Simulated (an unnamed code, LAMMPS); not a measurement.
# Elastic response of glassy CaAl2SiO6 (110 atoms)

How stiff is glassy CaAl2SiO6 (110 atoms), and how do its levels respond to strain?

Main program and level: unnamed code; Kohn-Sham DFT, PBE, PAW (set soft_2), plane waves.

**1. Set-up**

The cell holds 110 atoms: 22 Al, 11 Ca, 66 O and 11 Si. Cell: a = 11.054 Å, b = 11.054 Å, c = 11.054 Å, α = 90.0°, β = 90.0°, γ = 90.0°. 110 atoms (22 Al, 11 Ca, 66 O, 11 Si) placed at random at 2.9 g/cm³, melted at 4500 K for 20 ps at fixed volume with the Morse and Coulomb pair potential with partial charges (Pedone, Malavasi, Menziani, Cormack and Segre, J. Phys. Chem. B 110, 11780 (2006)). Quenched from 4500 K to 300 K at 10 K/ps and fixed volume, held 20 ps at zero pressure.

Limits known from the start: The quench rate of 10 K/ps is orders of magnitude faster than experiment, which tends to freeze in extra defects. The network of bonds at the start is that of the classical potential that made the cell, and needn't be the one that DFT or experiment would give. The Brillouin zone is sampled at Γ only.

**2. Single point at the start**

The forces at the start show how far the geometry lies from a minimum of this functional.

Contents of input.yaml:

```yaml
crystal:
  lattice:
    - [11.0538, 0.0, 0.0]
    - [0.0, 11.0538, 0.0]
    - [0.0, 0.0, 11.0538]
  atoms:
    - { symbol: Al, position: [0.20535, 0.29945, 0.41828] }
    - { symbol: Al, position: [0.07826, 0.80417, 0.52881] }
    - { symbol: Al, position: [0.96954, 0.86503, 0.77086] }
    - { symbol: Al, position: [0.59691, 0.12986, 0.86326] }
    - { symbol: Al, position: [0.0623, 0.74933, 0.08884] }
    - { symbol: Al, position: [0.78206, 0.23421, 0.02718] }
    - { symbol: Al, position: [0.86517, 0.94043, 0.20275] }
    - { symbol: Al, position: [0.26389, 0.51285, 0.78947] }
    - { symbol: Al, position: [0.14123, 0.02064, 0.07024] }
    - { symbol: Al, position: [0.11188, 0.01733, 0.34208] }
    - { symbol: Al, position: [0.43706, 0.41961, 0.28952] }
    - { symbol: Al, position: [0.46199, 0.97299, 0.49632] }
    - { symbol: Al, position: [0.5363, 0.22196, 0.13858] }
    - { symbol: Al, position: [0.87753, 0.69136, 0.28622] }
    - { symbol: Al, position: [0.96522, 0.18904, 0.20952] }
    - { symbol: Al, position: [0.5703, 0.93736, 0.24076] }
    - { symbol: Al, position: [0.42398, 0.52521, 0.55689] }
    - { symbol: Al, position: [0.91274, 0.10571, 0.53234] }
    - { symbol: Al, position: [0.20247, 0.25511, 0.72106] }
    - { symbol: Al, position: [0.19748, 0.03286, 0.58552] }
    - { symbol: Al, position: [0.2277, 0.78707, 0.75486] }
    - { symbol: Al, position: [0.11744, 0.49839, 0.53699] }
    - { symbol: Ca, position: [0.30543, 0.80381, 0.27785] }
    - { symbol: Ca, position: [0.71524, 0.62552, 0.89052] }
    - { symbol: Ca, position: [0.42759, 0.20546, 0.59715] }
    - { symbol: Ca, position: [0.75653, 0.4383, 0.23014] }
    - { symbol: Ca, position: [0.91139, 0.38097, 0.80704] }
    - { symbol: Ca, position: [0.71478, 0.13718, 0.36113] }
    - { symbol: Ca, position: [0.50866, 0.41757, 0.97094] }
    - { symbol: Ca, position: [0.64738, 0.62476, 0.44178] }
    - { symbol: Ca, position: [0.39999, 0.72461, 0.9491] }
    - { symbol: Ca, position: [0.35145, 0.13446, 0.27572] }
    - { symbol: Ca, position: [0.2012, 0.28728, 0.00674] }
    - { symbol: O, position: [0.61675, 0.45233, 0.81179] }
    - { symbol: O, position: [0.80372, 0.18967, 0.17502] }
    - { symbol: O, position: [0.59129, 0.22689, 0.74005] }
    - { symbol: O, position: [0.30487, 0.88694, 0.84738] }
    - { symbol: O, position: [0.29524, 0.34527, 0.79604] }
    - { symbol: O, position: [0.4815, 0.88985, 0.36822] }
    - { symbol: O, position: [0.46169, 0.53742, 0.40607] }
    - { symbol: O, position: [0.97008, 0.56319, 0.26182] }
    - { symbol: O, position: [0.30669, 0.03064, 0.47967] }
    - { symbol: O, position: [0.85286, 0.24704, 0.46284] }
    - { symbol: O, position: [0.11103, 0.87306, 0.39784] }
    - { symbol: O, position: [0.70858, 0.79909, 0.0331] }
    - { symbol: O, position: [0.84894, 0.83478, 0.85565] }
    - { symbol: O, position: [0.01781, 0.6479, 0.98872] }
    - { symbol: O, position: [0.54142, 0.10278, 0.47604] }
    - { symbol: O, position: [0.81201, 0.99424, 0.5018] }
    - { symbol: O, position: [0.58362, 0.60045, 0.05567] }
    - { symbol: O, position: [0.48174, 0.89548, 0.62617] }
    - { symbol: O, position: [0.97165, 0.33709, 0.24424] }
    - { symbol: O, position: [0.07941, 0.74592, 0.78743] }
    - { symbol: O, position: [0.96264, 0.04225, 0.28625] }
    - { symbol: O, position: [0.24592, 0.08006, 0.96036] }
    - { symbol: O, position: [0.38732, 0.26066, 0.10618] }
    - { symbol: O, position: [0.83896, 0.97417, 0.05554] }
    - { symbol: O, position: [0.69473, 0.81111, 0.60607] }
    - { symbol: O, position: [0.30836, 0.65901, 0.76931] }
    - { symbol: O, position: [0.09128, 0.64753, 0.52576] }
    - { symbol: O, position: [0.18926, 0.87636, 0.62782] }
    - { symbol: O, position: [0.26634, 0.50396, 0.59569] }
    - { symbol: O, position: [0.13871, 0.44121, 0.37507] }
    - { symbol: O, position: [0.36722, 0.50875, 0.18272] }
    - { symbol: O, position: [0.2107, 0.26437, 0.56601] }
    - { symbol: O, position: [0.982, 0.41432, 0.57395] }
    - { symbol: O, position: [0.30491, 0.52062, 0.96605] }
    - { symbol: O, position: [0.07317, 0.24456, 0.8063] }
    - { symbol: O, position: [0.80956, 0.3858, 0.02827] }
    - { symbol: O, position: [0.72107, 0.93322, 0.27039] }
    - { symbol: O, position: [0.35161, 0.31647, 0.36123] }
    - { symbol: O, position: [0.50766, 0.40485, 0.61556] }
    - { symbol: O, position: [0.61547, 0.22733, 0.99645] }
    - { symbol: O, position: [0.1438, 0.45372, 0.1338] }
    - { symbol: O, position: [0.75465, 0.3719, 0.64198] }
    - { symbol: O, position: [0.57403, 0.75687, 0.80997] }
    - { symbol: O, position: [0.05863, 0.06616, 0.52473] }
    - { symbol: O, position: [0.89166, 0.14986, 0.68361] }
    [... 26 atom lines left out ...]
    - { symbol: Si, position: [0.32314, 0.03083, 0.8503] }
    - { symbol: Si, position: [0.96131, 0.13885, 0.80892] }
    - { symbol: Si, position: [0.05212, 0.44949, 0.24917] }
    - { symbol: Si, position: [0.55603, 0.78193, 0.67526] }
    - { symbol: Si, position: [0.61881, 0.36417, 0.69884] }
    - { symbol: Si, position: [0.84611, 0.37776, 0.5266] }
kpoints:
  mp_grid: { grid: [1, 1, 1] }
hamiltonian:
  xc: pbe
scf:
  occupations: { method: fermi_dirac, width: 0.05 }
output:
  forces: true
```

Command:

```bash
$ dft run input.yaml --threads 4 --pin off --max-ram 8192MiB --backend cpu --events-out ev --progress --plain --runs-dir out
```

Numbers of over 12 decimals in the logs are rounded to 6 here.

Output:

```text
[...]
Pseudopotentials: kind: paw
Pseudopotential: Al, paw, valence charge 3, recommended cutoff 420 eV (normal), Al.paw
Pseudopotential: Ca, paw, valence charge 10, recommended cutoff 420 eV (normal), Ca.paw
Pseudopotential: O, paw, valence charge 6, recommended cutoff 420 eV (normal), O.paw
Pseudopotential: Si, paw, valence charge 4, recommended cutoff 420 eV (normal), Si.paw
[... 5 lines on functional and potentials left out ...]
Crystal: 110 atoms, lattice volume = 1350.625 Å³
Basis set: ecut = 420 eV, 26529 PW (Γ), exchange–correlation on 150×150×150 points (8 copies of the dense FFT grid, shifted against one another)
Bands: 418, of which v1, the nominal top of the filled ones, is band 308 counted from 1 (307 counted from 0)
Symmetry: 1 space group operations
Space group: P1 (ITA 1), of the structure as read, at distance tolerance 1.1e-4 Å
k-points: 1
[... 9 lines on functional and potentials left out ...]
Initial density: superposition of atomic densities (neutral atoms: chi_scale 0, normalization atom), corrected by the library's trained network
Initial wavefunctions: pseudopotential atomic-orbital guess
[...]
SCF iter   1: F=—  HF=-76399.690867 eV  |F-HF|=—  |Δ(HF+E_count)|=         —  Δρ=2.07e-3  dr2=6.99e-2  ethr=1.77e-3  ⟨swp⟩=7.0  Hψ=2017  notcnv=0  defer=82
preconditioner: auto → Resta (q_TF=auto, 2.394 Å⁻¹)  ε∞=3.5  [insulator: Δε(μ)=3.270 eV  Ē_g=15.654 eV  σ=0.050 eV  W_gap=1.00  n_scr=304 (ndim 8)  ℏωp=24.6 eV  f_vac=0.066  D(μ)=0.00/eV (n_scr^D=0)  ε∞_Penn≈3.5]
SCF iter   2: F=—  HF=-76399.691505 eV  |F-HF|=—  |Δ(HF+E_count)|=   6.37e-4  Δρ=1.13e-3  dr2=1.87e-2  ethr=1.13e-5  ⟨swp⟩=2.0  Hψ=778  notcnv=0  defer=94
SCF iter   3: F=—  HF=-76399.694775 eV  |F-HF|=—  |Δ(HF+E_count)|=   3.27e-3  Δρ=5.12e-4  dr2=5.10e-3  ethr=3.04e-6  ⟨swp⟩=2.0  Hψ=513  notcnv=0  defer=33
automatic band count: iteration 3 solves 357 bands in place of 418: the levels show a gap, and the empty bands left out lie too high to hold charge; the band table lists the bands solved (type scf.n_extra_bands for more)
SCF iter   4: F=—  HF=-76399.695321 eV  |F-HF|=—  |Δ(HF+E_count)|=   5.45e-4  Δρ=1.64e-4  dr2=4.27e-4  ethr=8.29e-7  ⟨swp⟩=2.0  Hψ=513  notcnv=0  defer=33
SCF iter   5: F=—  HF=-76399.695379 eV  |F-HF|=—  |Δ(HF+E_count)|=   5.78e-5  Δρ=9.64e-5  dr2=1.21e-4  ethr=6.93e-8  ⟨swp⟩=2.0  Hψ=513  notcnv=0  defer=33
SCF iter   6: F=—  HF=-76399.695404 eV  |F-HF|=—  |Δ(HF+E_count)|=   2.56e-5  Δρ=4.53e-5  dr2=2.55e-5  ethr=1.97e-8  ⟨swp⟩=2.0  Hψ=513  notcnv=0  defer=33
SCF iter   7: F=—  HF=-76399.691580 eV  |F-HF|=—  |Δ(HF+E_count)|=   3.82e-3  Δρ=1.44e-5  dr2=2.57e-6  ethr=4.14e-9  ⟨swp⟩=2.0  Hψ=660  notcnv=0  defer=45
SCF iter   8: F=—  HF=-76399.691581 eV  |F-HF|=—  |Δ(HF+E_count)|=   1.66e-6  Δρ=8.75e-6  dr2=9.32e-7  ethr=4.17e-10  ⟨swp⟩=2.0  Hψ=559  notcnv=0  defer=45
SCF iter   9: F=-76399.691582 eV  HF=-76399.691582 eV  |F-HF|=2.15e-9  |Δ(HF+E_count)|=   2.46e-7  Δρ=2.58e-6  dr2=8.02e-8  ethr=1.62e-11  ⟨swp⟩=3.0  Hψ=1315  notcnv=0
SCF 1 converged in 9 iterations: F = -76399.691582 eV  dr2 = 8.02e-8
[...]
SCF converged after 9 iterations
Free energy (F): -76399.691582 eV
Harris-Foulkes:  -76399.691582 eV  (|F-HF|=2.15e-9)
Internal energy: -76399.691582 eV  (E = F + TS)
E sigma→0 (E₀):  -76399.691582 eV
Fermi energy:    7.323985 eV
--- Per-component energies (eV) ---
[...]
Σ components = -76399.691582   (vs F -76399.691582, Δ=0.00e0)
--- Forces (eV/Å), atoms counted from 1 ---
  atom   1  Al     0.15613052    -0.02969536    -1.46598262
  atom   2  Al     0.28711572    -1.88559134     0.61750801
  atom   3  Al     0.32687380     0.00820236    -0.03208458
  atom   4  Al    -0.22067980    -0.82045033     0.46935762
[...]
atom 110  Si     1.14523750     1.16350953    -0.68523605
  max |Σ_I F_I| component: 6.33e-5 eV/Å
```

Wall time 10 s (4 threads of Intel Xeon Platinum 8375C at 2.90GHz (Ice Lake), shared host); peak memory 1.9 GiB.

The r.m.s. force at the start is 1.0 eV/Å.

**3. Cell and atoms relaxed**

Cell and atoms are freed together, to release stress as well as forces.

Contents of input.yaml:

```yaml
crystal:
  lattice:
    - [11.0538, 0.0, 0.0]
    - [0.0, 11.0538, 0.0]
    - [0.0, 0.0, 11.0538]
  atoms:
    [... the 110 atom lines of step 2 ...]
kpoints:
  mp_grid: { grid: [1, 1, 1] }
hamiltonian:
  xc: pbe
scf:
  occupations: { method: fermi_dirac, width: 0.05 }
output:
  forces: true
relax:
  f_tol: 0.05
  max_steps: 150
  cell: {}
```

Output:

```text
[...]
Crystal: 110 atoms, lattice volume = 1350.625 Å³
Basis set: ecut = 420 eV, 26529 PW (Γ), exchange–correlation on 150×150×150 points (8 copies of the dense FFT grid, shifted against one another)
Bands: 418, of which v1, the nominal top of the filled ones, is band 308 counted from 1 (307 counted from 0)
Symmetry: 1 space group operations
[...]
k-points: 1
[...]
SCF iter   1: F=—  HF=-76399.690868 eV  |F-HF|=—  |Δ(HF+E_count)|=         —  Δρ=2.07e-3  dr2=6.99e-2  ethr=1.77e-3  ⟨swp⟩=7.0  Hψ=2017  notcnv=0  defer=82
[...]
SCF iter   9: F=-76399.691582 eV  HF=-76399.691582 eV  |F-HF|=2.90e-9  |Δ(HF+E_count)|=   2.47e-7  Δρ=2.55e-6  dr2=7.87e-8  ethr=1.62e-11  ⟨swp⟩=3.0  Hψ=1266  notcnv=0
SCF 1 converged in 9 iterations: F = -76399.691582 eV  dr2 = 7.87e-8
[...]
relax step   1: F+E_penalty+E_count = -76399.69158163 eV  Δ(F+E_penalty+E_count) = +0.000e0 eV  max|allowed force component| = 3.716e0 eV/Å  Δτ_max = 0.0000 Å  P = +9.131 GPa  Ω = 1350.625 Å³  (9 SCF iters, dr2 threshold 1.00e-7 eV, accepted)
[... from here on, the SCF cycles and remarks between the steps are left out ...]
relax step   2: F+E_penalty+E_count = -76404.68204298 eV  Δ(F+E_penalty+E_count) = -4.990e0 eV  max|allowed force component| = 1.934e0 eV/Å  Δτ_max = 0.1972 Å  P = +4.664 GPa  Ω = 1375.604 Å³  energy of the carried Pulay correction = -8.418e-2 eV  (8 SCF iters, dr2 threshold 1.10e-5 eV, accepted)
relax step   3: F+E_penalty+E_count = -76407.28480513 eV  Δ(F+E_penalty+E_count) = -2.603e0 eV  max|allowed force component| = 8.041e-1 eV/Å  Δτ_max = 0.1877 Å  P = -0.338 GPa  Ω = 1409.632 Å³  energy of the carried Pulay correction = -1.964e-1 eV  (8 SCF iters, dr2 threshold 1.10e-5 eV, accepted)
relax step   4: F+E_penalty+E_count = -76407.69073895 eV  Δ(F+E_penalty+E_count) = -4.059e-1 eV  max|allowed force component| = 5.498e-1 eV/Å  Δτ_max = 0.2000 Å  P = +0.197 GPa  Ω = 1408.194 Å³  energy of the carried Pulay correction = -1.917e-1 eV  (7 SCF iters, dr2 threshold 1.10e-5 eV, accepted)
relax step   5: F+E_penalty+E_count = -76407.54321039 eV  Δ(F+E_penalty+E_count) = +1.475e-1 eV  max|allowed force component| = 5.223e-1 eV/Å  Δτ_max = 0.2000 Å  P = +0.041 GPa  Ω = 1403.923 Å³  energy of the carried Pulay correction = -1.778e-1 eV  (8 SCF iters, dr2 threshold 1.10e-5 eV, rejected (line search))
relax step   6: F+E_penalty+E_count = -76407.84105065 eV  Δ(F+E_penalty+E_count) = -1.503e-1 eV  max|allowed force component| = 2.003e-1 eV/Å  Δτ_max = 0.1000 Å  P = +0.097 GPa  Ω = 1408.244 Å³  energy of the carried Pulay correction = -1.919e-1 eV  (14 SCF iters, accepted)
relax step   7: F+E_penalty+E_count = -76407.88525725 eV  Δ(F+E_penalty+E_count) = -4.421e-2 eV  max|allowed force component| = 7.368e-2 eV/Å  Δτ_max = 0.1000 Å  P = -0.014 GPa  Ω = 1409.384 Å³  energy of the carried Pulay correction = -1.956e-1 eV  (7 SCF iters, dr2 threshold 2.51e-6 eV, accepted)
relax step   8: F+E_penalty+E_count = -76407.90980204 eV  Δ(F+E_penalty+E_count) = -2.454e-2 eV  max|allowed force component| = 6.200e-2 eV/Å  Δτ_max = 0.1500 Å  P = +0.019 GPa  Ω = 1409.703 Å³  energy of the carried Pulay correction = -1.967e-1 eV  (9 SCF iters, dr2 threshold 3.39e-7 eV, accepted)
relax step   9: F+E_penalty+E_count = -76407.91075073 eV  Δ(F+E_penalty+E_count) = -9.487e-4 eV  max|allowed force component| = 1.454e-1 eV/Å  Δτ_max = 0.0865 Å  P = -0.048 GPa  Ω = 1410.698 Å³  energy of the carried Pulay correction = -1.999e-1 eV  (9 SCF iters, dr2 threshold 2.40e-7 eV, accepted)
relax step  10: F+E_penalty+E_count = -76407.90769547 eV  Δ(F+E_penalty+E_count) = +3.055e-3 eV  max|allowed force component| = 2.040e-1 eV/Å  Δτ_max = 0.2000 Å  P = -0.036 GPa  Ω = 1410.171 Å³  energy of the carried Pulay correction = -1.982e-1 eV  (8 SCF iters, dr2 threshold 1.32e-6 eV, rejected (line search))
relax step  11: F+E_penalty+E_count = -76407.92391350 eV  Δ(F+E_penalty+E_count) = -1.316e-2 eV  max|allowed force component| = 8.074e-2 eV/Å  Δτ_max = 0.0971 Å  P = +0.053 GPa  Ω = 1409.768 Å³  energy of the carried Pulay correction = -1.969e-1 eV  (12 SCF iters, accepted)
relax step  12: F+E_penalty+E_count = -76407.92796067 eV  Δ(F+E_penalty+E_count) = -4.047e-3 eV  max|allowed force component| = 4.088e-2 eV/Å  Δτ_max = 0.1000 Å  P = -0.027 GPa  Ω = 1410.160 Å³  energy of the carried Pulay correction = -1.981e-1 eV  (8 SCF iters, dr2 threshold 4.07e-7 eV, accepted)
relax step  13: F+E_penalty+E_count = -76407.92959361 eV  Δ(F+E_penalty+E_count) = -1.633e-3 eV  max|allowed force component| = 4.402e-2 eV/Å  Δτ_max = 0.0506 Å  P = -0.043 GPa  Ω = 1410.338 Å³  energy of the carried Pulay correction = -1.987e-1 eV  (10 SCF iters, accepted)
relax step  14: F+E_penalty+E_count = -76407.93141449 eV  Δ(F+E_penalty+E_count) = -1.821e-3 eV  max|allowed force component| = 6.777e-2 eV/Å  Δτ_max = 0.1784 Å  P = +0.008 GPa  Ω = 1410.345 Å³  energy of the carried Pulay correction = -1.987e-1 eV  (10 SCF iters, dr2 threshold 9.43e-9 eV, accepted)
relax step  15: F+E_penalty+E_count = -76407.93053631 eV  Δ(F+E_penalty+E_count) = +8.782e-4 eV  max|allowed force component| = 7.943e-2 eV/Å  Δτ_max = 0.1240 Å  P = +0.059 GPa  Ω = 1410.321 Å³  energy of the carried Pulay correction = -1.987e-1 eV  (8 SCF iters, dr2 threshold 2.87e-7 eV, rejected (line search))
relax step  16: F+E_penalty+E_count = -76407.92967062 eV  Δ(F+E_penalty+E_count) = +1.744e-3 eV  max|allowed force component| = 5.911e-2 eV/Å  Δτ_max = 0.0620 Å  P = -0.011 GPa  Ω = 1411.048 Å³  energy of the carried Pulay correction = -2.010e-1 eV  (12 SCF iters, accepted)
relax step  17: F+E_penalty+E_count = -76407.93503437 eV  Δ(F+E_penalty+E_count) = -5.364e-3 eV  max|allowed force component| = 4.977e-2 eV/Å  Δτ_max = 0.0402 Å  P = -0.003 GPa  Ω = 1410.647 Å³  energy of the carried Pulay correction = -1.997e-1 eV  (7 SCF iters, dr2 threshold 2.18e-7 eV, accepted)
relax step  18: F+E_penalty+E_count = -76408.20216567 eV  Δ(F+E_penalty+E_count) = -2.671e-1 eV  max|allowed force component| = 4.943e-2 eV/Å  Δτ_max = 0.0000 Å  P = +0.351 GPa  Ω = 1410.647 Å³  stress off target by 4.92e-1 GPa  SCF on the basis re-selected at this cell (its energy is not comparable with the rows above)  (8 SCF iters)
relax step  19: F+E_penalty+E_count = -76408.15892347 eV  Δ(F+E_penalty+E_count) = +4.324e-2 eV  max|allowed force component| = 1.294e-1 eV/Å  Δτ_max = 0.1500 Å  P = -0.052 GPa  Ω = 1420.168 Å³  energy of the carried Pulay correction = -3.423e-2 eV  (9 SCF iters, dr2 threshold 6.05e-7 eV, rejected (line search))
relax step  20: F+E_penalty+E_count = -76408.17628714 eV  Δ(F+E_penalty+E_count) = +2.588e-2 eV  max|allowed force component| = 7.566e-2 eV/Å  Δτ_max = 0.0737 Å  P = -0.200 GPa  Ω = 1420.105 Å³  energy of the carried Pulay correction = -3.375e-2 eV  (12 SCF iters, accepted)
relax step  21: F+E_penalty+E_count = -76408.18934228 eV  Δ(F+E_penalty+E_count) = -1.306e-2 eV  max|allowed force component| = 4.903e-2 eV/Å  Δτ_max = 0.0750 Å  P = +0.017 GPa  Ω = 1417.842 Å³  energy of the carried Pulay correction = -2.564e-2 eV  (7 SCF iters, dr2 threshold 3.58e-7 eV, accepted)
relax step  22: F+E_penalty+E_count = -76408.22047294 eV  Δ(F+E_penalty+E_count) = -3.113e-2 eV  max|allowed force component| = 4.891e-2 eV/Å  Δτ_max = 0.0000 Å  P = +0.031 GPa  Ω = 1417.842 Å³  stress off target by 7.51e-2 GPa  SCF on the basis re-selected at this cell (its energy is not comparable with the rows above)  (7 SCF iters)
relax step  23: F+E_penalty+E_count = -76408.21245148 eV  Δ(F+E_penalty+E_count) = +8.021e-3 eV  max|allowed force component| = 9.205e-2 eV/Å  Δτ_max = 0.1125 Å  P = +0.033 GPa  Ω = 1417.244 Å³  energy of the carried Pulay correction = +2.076e-3 eV  (10 SCF iters, dr2 threshold 1.41e-8 eV, rejected (line search))
relax step  24: F+E_penalty+E_count = -76408.22132313 eV  Δ(F+E_penalty+E_count) = -8.502e-4 eV  max|allowed force component| = 3.131e-2 eV/Å  Δτ_max = 0.0210 Å  P = +0.011 GPa  Ω = 1418.149 Å³  energy of the carried Pulay correction = -1.051e-3 eV  (12 SCF iters, accepted)
relax step  25: F+E_penalty+E_count = -76408.22304135 eV  Δ(F+E_penalty+E_count) = -1.718e-3 eV  max|allowed force component| = 3.131e-2 eV/Å  Δτ_max = 0.0000 Å  P = +0.011 GPa  Ω = 1418.149 Å³  stress off target by 2.34e-2 GPa  SCF on the basis re-selected at this cell (its energy is not comparable with the rows above)  (5 SCF iters)
[...]
SCF converged after 5 iterations
Free energy (F): -76408.223041 eV
[...]
Internal energy: -76408.223041 eV  (E = F + TS)
E sigma→0 (E₀):  -76408.223041 eV
Fermi energy:    6.599199 eV
[...]
--- Forces (eV/Å), atoms counted from 1 ---
  atom   1  Al     0.00582102     0.00543376     0.01128306
  atom   2  Al     0.00193592     0.00028255     0.00565042
  atom   3  Al     0.00542249     0.01409514    -0.00968510
  atom   4  Al     0.00123049    -0.00080619    -0.00467676
  atom   5  Al    -0.00262054     0.00189182     0.00109343
  atom   6  Al    -0.00738304    -0.01242572     0.00372465
  atom   7  Al    -0.00231392    -0.00584522    -0.00681970
  atom   8  Al     0.00917569     0.00330818     0.00124810
  atom   9  Al    -0.00455692    -0.00821346    -0.01053280
  atom  10  Al    -0.00087962    -0.00039182     0.00918331
  atom  11  Al    -0.00079372    -0.00741388     0.00984310
  atom  12  Al     0.00025939     0.01260126     0.00245573
  atom  13  Al     0.00214752     0.00494356     0.01207124
  atom  14  Al     0.00277937     0.00543671     0.00171172
[...]
atom 109  Si     0.00146141     0.01693704    -0.00002442
  atom 110  Si    -0.01215670     0.00915792     0.01395933
  max |Σ_I F_I| component: 8.71e-5 eV/Å
--- Stress (GPa, compression-positive) ---
        0.021225       0.005241      -0.001238
        0.005230       0.009467      -0.001444
       -0.001231      -0.001454       0.002497
  P = ⅓ Tr σ = 0.0111 GPa (0.111 kbar)
--- Relaxed structure (22 steps of the walk, 17 accepted, 3 SCFs on fresh bases) ---
  F+E_penalty+E_count = -76408.22304135 eV   max|allowed force component| = 3.131e-2 eV/Å   (the final SCF, on the basis selected at the relaxed cell)
  cell:  # Å, volume = 1418.1492 Å³
    - [11.009224, 0.102783, 0.052986]
    - [0.102783, 11.303324, 0.032809]
    - [0.052986, 0.032809, 11.397489]
  atoms:
    - { symbol: Al, position: [0.203417, 0.289738, 0.421113] }
    - { symbol: Al, position: [0.079937, 0.798175, 0.525671] }
    - { symbol: Al, position: [0.960588, 0.871101, 0.764805] }
    - { symbol: Al, position: [0.595108, 0.129375, 0.870300] }
[...]
- { symbol: Si, position: [0.847794, 0.377064, 0.525723] }
```

Elapsed: 5.3 min, on 4 threads; peak memory 2 GiB.

The relaxation converged after 22 steps, with a largest force component of 0.031 eV/Å.

(Part 1 of 3 ends here.)

[Logs are printed without paths, hosts, clocks, repeated set-up lines and the standing remarks that a program may print on its own settings, such as how far it seeks lower states.]

[Hosts, paths, dates, database ids (printed as entryN), source tags and the programs' standing remarks are cut or masked in the printed files.]
